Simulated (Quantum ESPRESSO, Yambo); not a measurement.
# Excitons of CuCl (Nantokite): kernels and approximations, part 2 of 4

Aim: follow the lowest exciton of CuCl (Nantokite) as the mesh is refined.

Quantum ESPRESSO 7.5 and Yambo 5.3.0; PBE and many-body steps on it, plane waves. Known limits of the many-body steps: not at the basis limit; d shell near the gap, gap tends to lie low; coarse k mesh; bindings not settled in the k mesh.

So far. Step 4 (Screening and self-energy, 4×4×4 mesh, 102 bands …): The gap on the mesh goes from 0.53 eV to 1.17 eV, a correction of +0.64 eV. Step 5 (Empty states on the mesh, 4×4×4 mesh, 22 bands): On this mesh the gap is 0.533 eV.

The database entry behind the starting cell differs from later determinations by our own check (0.1 to 0.3 % short, probably kX units), so it need not match the best structure at ambient conditions.

In doubt: a PseudoDojo file used here is known to give poor structures and forces, which bears on pressures, cells, forces and phonons.

## 7. Excitons

Optical absorption needs the electron-hole interaction, solved here in a basis of vertical transitions on the mesh.

This step: Bethe-Salpeter equation on PBE with a scissors shift, plane waves, norm-conserving pseudopotentials.

bse3.in

```
optics
bss
bse
em1s
dipoles
rim_cut
RandQpts= 1000000
RandGvec= 1 RL
Chimod= "HARTREE"
BSKmod= "SEX"
BSEmod= "resonant"
BSSmod= "d"
BSENGexx= 20 Ry
BSENGBlk= 4 Ry
% BSEQptR
 1 | 1 |
%
% BSEBands
 11 | 14 |
%
% BEnRange
 0 | 3 | eV
%
% BDmRange
 0.1 | 0.1 | eV
%
BEnSteps= 61
% BLongDir
 1 | 0 | 0 |
%
% BndsRnXs
 5 | 22 |
%
NGsBlkXs= 4 Ry
% LongDrXs
 1 | 1 | 1 |
%
% KfnQP_E
 0.641 | 1.0 | 1.0 |
%
WRbsWF
FFTGvecs= 38 Ry
```

Run with:

```
$ OMP_NUM_THREADS=1 mpirun -n 4 yambo -F bse3.in -J bse3 -C bse3 > bse3.log
```

Log:

```text
 Yambo, version 5.3.0

 [02] CORE Variables Setup
 =========================

  [... cell, symmetries and grids as in the set-up ...]

  [02.05] Energies & Occupations
  ==============================

  [X] === General ===
  [X] Electronic Temperature                        :  0.000000  0.000000 [eV K]
  [X] Bosonic    Temperature                        :  0.000000  0.000000 [eV K]
  [X] Finite Temperature mode                       : no
  [X] El. density                                   :  0.65838E+24 [cm-3]
  [X] Fermi Level                                   :  7.622152 [eV]

  [X] === Gaps and Widths ===
  [X] Conduction Band Min                           :  0.533283 [eV]
  [X] Valence Band Max                              :  0.000000 [eV]
  [X] Filled Bands                                  :  13
  [X] Empty Bands                                   :  14  22
  [X] Direct Gap                                    :  0.533283 [eV]
  [X] Direct Gap localized at k                     :  1
  [X] Indirect Gap                                  :  0.533283 [eV]
  [X] Indirect Gap between kpts                     :  1  1
  [X] Last valence band width                       :  1.105529 [eV]
  [X] 1st conduction band width                     :  4.500599 [eV]

 [03] Transferred momenta grid and indexing
 ==========================================

 [BZ sampling] Q-grid is User defined and/or read from the database

 IBZ Q-points                                      :   8
 BZ  Q-points                                      :   64

 K/Q-points units:
 rlu = crystal or reduced units; cc = cartesian coordinates; iku = interal k-units

 Q [1]          [rlu]:  0.000000  0.000000  0.000000
 Q [2]          [rlu]: -0.90400E-17 -0.90400E-17  0.25000
 Q [3]          [rlu]:  0.18080E-16  0.18080E-16 -0.50000
 Q [4]          [rlu]: -0.47661E-17  0.25000      0.25000
 Q [5]          [rlu]: -0.90400E-17  0.25000      0.50000
 Q [6]          [rlu]:  0.18080E-16  0.25000     -0.25000
 Q [7]          [rlu]:  0.95323E-17 -0.50000     -0.50000
 Q [8]          [rlu]:  0.250000 -0.500000 -0.250000

  [03.01] X + BSE indexes
  =======================

   [03.01.01] Sigma indexes
   ========================

 [04] Coloumb potential Random Integration (RIM)
 ===============================================

  [04.01] RIM initialization
  ==========================

  * Diagonal components only detected *

  8 x (sBL volume)        :  0.116348 [a.u.]
  sBZ random points       :  1000000
  Points outside the sBZ  :   7996195
  RL volume               :  0.930780 [a.u.]
  Integrated volume       :  0.931223 [a.u.]

  [04.02] RIM integrals
  =====================

  Gamma point sphere radius             :  0.088553 [a.u.]
  Points outside the sphere             :   799659
  [Int_sBZ(q=0) 1/q^2]*(Vol_sBZ)^(-1/3) =:  7.764404
                                 should be <:  7.795600

  Summary of Coulomb integrals for non-metallic bands |Q|[au] RIM/Bare

  Q [1] 0.100000E-4 0.995998 * Q [2] 0.266336 1.064860
  Q [4] 0.307538 1.063731 * Q [6] 0.434925 1.026772
  Q [5] 0.509994 1.019350 * Q [3] 0.532672 1.017217
  Q [7] 0.615076 1.013507 * Q [8] 0.687676 1.010541

 [05] External/Internal QP corrections
 =====================================

 [QP_apply] Action to be applied: USER defined scissor

  [05.01]  QP corrections report
  ==============================

  [K+QP] === General ===
  [K+QP] Electronic Temperature                     :  0.000000  0.000000 [eV K]
  [K+QP] Bosonic    Temperature                     :  0.000000  0.000000 [eV K]
  [K+QP] Finite Temperature mode                    : no
  [K+QP] El. density                                :  0.65838E+24 [cm-3]
  [K+QP] Fermi Level                                :  0.000000 [eV]

  [K+QP] === Gaps and Widths ===
  [K+QP] Conduction Band Min                        :  1.174283 [eV]
  [K+QP] Valence Band Max                           :  0.000000 [eV]
  [K+QP] Filled Bands                               :  13
[...]

 [11] Game Over & Game summary
```

This step gave:

```
transitions in the window                                      : 192
direct gap of the transition levels                            : 1.174 eV
lowest state                                                   : 0.9353 eV
first strong exciton (over a fiftieth of the strongest listed) : 0.9353 eV
binding of the lowest state below the direct gap               : 0.2390 eV
Coulomb term of one mesh cell                                  : 0.2619 eV
```

The binding is 0.91 times the screened Coulomb term of one mesh cell (0.26 eV), so it is not shown settled.

The lowest state lies at 0.935 eV, 0.239 eV under the direct gap.

Lines within 3 meV are set at the lowest of them, and the highest group, which the list may cut short, is left out. Exciton lines, with heights relative to the strongest:

```csv
position (eV),lines merged,"strength, relative"
0.935,3,100
2.635,3,16
2.861,2,0.0
2.872,3,0.0
2.912,5,0.0
2.926,3,4.0
3.388,3,10
3.435,1,0.0
```

Field along x; broadening 0.1 eV; transition window only. Limits: finite bands, cutoff and mesh; d shell near the gap, gap tends to lie low; coarse k mesh; exciton not shown settled in the k mesh. The ε₂ by photon energy; read off at these points:

```csv
photon energy (eV),BSE,no electron-hole interaction
0.00,0.271,0.161
0.10,0.336,0.190
0.20,0.428,0.228
0.30,0.565,0.280
0.40,0.781,0.352
0.50,1.15,0.458
0.60,1.86,0.620
0.70,3.47,0.889
0.85,13.0,1.79
0.95,22.3,3.41
1.05,9.92,8.04
1.15,4.11,19.3
1.25,2.13,13.0
1.35,1.30,5.02
1.45,0.879,2.41
1.55,0.645,1.39
1.65,0.505,0.912
1.75,0.418,0.652
1.85,0.365,0.500
1.95,0.338,0.405
2.05,0.335,0.346
2.15,0.359,0.311
2.30,0.495,0.293
2.40,0.758,0.303
2.50,1.51,0.335
2.60,3.51,0.402
2.65,3.87,0.458
2.70,2.91,0.537
2.80,1.53,0.823
2.90,1.54,1.54
3.00,1.13,3.72
```

## 8. Triplet (no exchange term)

bse4.in, as its differences from bse3.in of step 7:

```diff
@@ -12,3 +12,3 @@
 BSSmod= "d"
-BSENGexx= 20 Ry
+BSENGexx= 1 RL
 BSENGBlk= 4 Ry
```

Run with:

```
$ OMP_NUM_THREADS=1 mpirun -n 4 yambo -F bse4.in -J bse4,bse3_W -C bse4 > bse4.log
```

Log:

```text
 Yambo, version 5.3.0

 [02] CORE Variables Setup
 =========================

  [... cell, symmetries and grids as in the set-up ...]

  [02.05] Energies & Occupations
  ==============================

  [X] === General ===
  [X] Electronic Temperature                        :  0.000000  0.000000 [eV K]
  [X] Bosonic    Temperature                        :  0.000000  0.000000 [eV K]
  [X] Finite Temperature mode                       : no
  [X] El. density                                   :  0.65838E+24 [cm-3]
  [X] Fermi Level                                   :  7.622152 [eV]

  [X] === Gaps and Widths ===
  [X] Conduction Band Min                           :  0.533283 [eV]
  [X] Valence Band Max                              :  0.000000 [eV]
  [X] Filled Bands                                  :  13
  [X] Empty Bands                                   :  14  22
  [X] Direct Gap                                    :  0.533283 [eV]
  [X] Direct Gap localized at k                     :  1
  [X] Indirect Gap                                  :  0.533283 [eV]
  [X] Indirect Gap between kpts                     :  1  1
  [X] Last valence band width                       :  1.105529 [eV]
  [X] 1st conduction band width                     :  4.500599 [eV]

 [03] Transferred momenta grid and indexing
 ==========================================

 IBZ Q-points                                      :   8
 BZ  Q-points                                      :   64

 K/Q-points units:
 rlu = crystal or reduced units; cc = cartesian coordinates; iku = interal k-units

 Q [1]          [rlu]:  0.000000  0.000000  0.000000
 Q [2]          [rlu]: -0.90400E-17 -0.90400E-17  0.25000
 Q [3]          [rlu]:  0.18080E-16  0.18080E-16 -0.50000
[...]

 [11] Game Over & Game summary
[key lines of the parts left out:]
```

The lowest triplet lies at 0.918 eV; without spin-orbit coupling triplets are dark, so no spectrum is read.

## 9. Empty states on the mesh, 6×6×6 mesh, 22 bands

This step: Quantum ESPRESSO 7.5; DFT, PBE, plane waves, norm-conserving pseudopotentials.

pw.in

```
&control
  calculation = 'nscf'
  prefix = 'x'
  outdir = 'o'
  pseudo_dir = 'pseudo'
/
&system
  ibrav = 0
  nat = 2
  ntyp = 2
  ecutwfc = 84.0
  nbnd = 22
  force_symmorphic = .true.
/
&electrons
  conv_thr = 1e-9
  electron_maxstep = 80
  diago_full_acc = .true.
  diago_thr_init = 5e-6
/
ATOMIC_SPECIES
  Cu 63.546 Cu.upf
  Cl 35.45 Cl.upf
CELL_PARAMETERS angstrom
  -0.0000000000 2.7028500000 2.7028500000
  2.7028500000 -0.0000000000 2.7028500000
  2.7028500000 2.7028500000 -0.0000000000
ATOMIC_POSITIONS crystal
  Cu 0.0000000000 0.0000000000 0.0000000000
  Cl 0.2500000000 0.2500000000 0.2500000000
K_POINTS automatic
  6 6 6 0 0 0
```

Run with:

```
$ OMP_NUM_THREADS=1 mpirun -n 4 pw.x -nk 4 -in pw.in > pw.out
```

Log:

```text
[banner, memory and clock lines left out]
Program PWSCF v.7.5 starts

     Atomic positions and unit cell read from directory:
     o/x.save/

     Message from routine setup:
     using ibrav=0 with symmetry is DISCOURAGED, use correct ibrav instead

     G-vector sticks info

     bravais-lattice index     =            0
     lattice parameter (alat)  =       7.2233  a.u.
     unit-cell volume          =     266.4971 (a.u.)^3
     number of atoms/cell      =            2
     number of atomic types    =            2
     number of electrons       =        26.00
[...]
-103.4665 -60.9047 -60.9046 -60.9046  -9.3348   2.1625   2.6692   2.6692
     6.1145   6.1145   7.0929   7.4967   7.4967   9.1595  13.7750  14.5814
    14.5814  18.3956  18.3956  20.5503  22.3411  23.9563

          k = 0.2357 0.2357-0.2357 (  3464 PWs)   bands (ev):

  -103.4665 -60.9049 -60.9046 -60.9046  -9.1095   1.3303   2.6775   2.6775
     6.1435   6.1435   6.5097   7.2227   7.2227  10.2641  13.8221  14.7938
    14.7938  18.8541  18.8541  19.5630  23.9162  25.4199

          k =-0.3536-0.3536 0.3536 (  3444 PWs)   bands (ev):

     [... further k-points ...]

     highest occupied, lowest unoccupied level (ev):     7.6222    8.1554

     XML data file, pseudopotentials, collected wavefunctions
```

Elapsed: 2.8 s, on 4 MPI ranks; peak memory 0.22 GiB.

This step gave:

- gap: 0.5333 eV
- k of the valence top: 0, 0, 0
- k of the conduction bottom: 0, 0, 0
- least direct gap: 0.5333 eV
- k points computed: 16
- lowest point of the top converged band, above the valence top: 14.58 eV

On this mesh the gap is 0.533 eV.

## 10. Conversion and set-up

This step: Yambo 5.3.0; conversion and set-up on PBE, plane waves, norm-conserving pseudopotentials.

Run with:

```
$ (cd o/x.save; p2y > p2y.log; mv SAVE ../..); yambo > setup.log
```

Log:

```text
 Yambo, version 5.3.0

 [02] CORE Variables Setup
 =========================

  [02.01] Unit cells
  ==================

  Cell kind             :  FCC
  Atoms in the cell     :  Cu  Cl
  number of Cu atoms    :  1
  number of Cl atoms    :  1

  List of atomic masses
  Mass of Cu    :  63.54600
  Mass of Cl    :  35.45000

  List of atomic coordinates    : [cc]
  Cu1       :  0.000000  0.000000  0.000000  order 1
  Cl1       :  2.553823  2.553823  2.553823  order 2

  Alat factors          :  5.107646  5.107646  5.107646 [a.u.]
  Direct lattice volume :  266.4971 [a.u.]
[...]
Q [ 1]         [rlu]:  0.000000  0.000000  0.000000
 Q [ 2]         [rlu]: -0.24530E-16 -0.24530E-16  0.16667
 Q [ 3]         [rlu]: -0.49061E-16 -0.49061E-16  0.33333
[...]
Q [ 8]         [rlu]:  0.76942E-17  0.16667     -0.33333
 Q [ 9]         [rlu]:  0.49061E-16  0.16667     -0.16667
 Q [10]         [rlu]: -0.63549E-17  0.33333      0.33333
     [... 4 further rows ...]
 Q [15]         [rlu]:  0.166667  0.333333 -0.333333
 Q [16]         [rlu]:  0.166667 -0.500000 -0.333333

  [03.01] X indexes
  =================

   [03.01.01] Sigma indexes
   ========================

 [06] Game Over & Game summary
```

(Continued in part 3 of 4.)

[Paths, hosts, dates, memory and timing lines, banners, echoed tables and standing remarks are left out of the program output.]

[Logs are printed without paths, hosts, clocks, repeated set-up lines and the standing remarks that a program may print on its own settings, such as how far it seeks lower states.]

[Runs of the session that timed out or met a known fault of the program may be left out.]

[Hosts, paths, dates, database ids (printed as entryN), source tags and the programs' standing remarks are cut or masked in the printed files.]
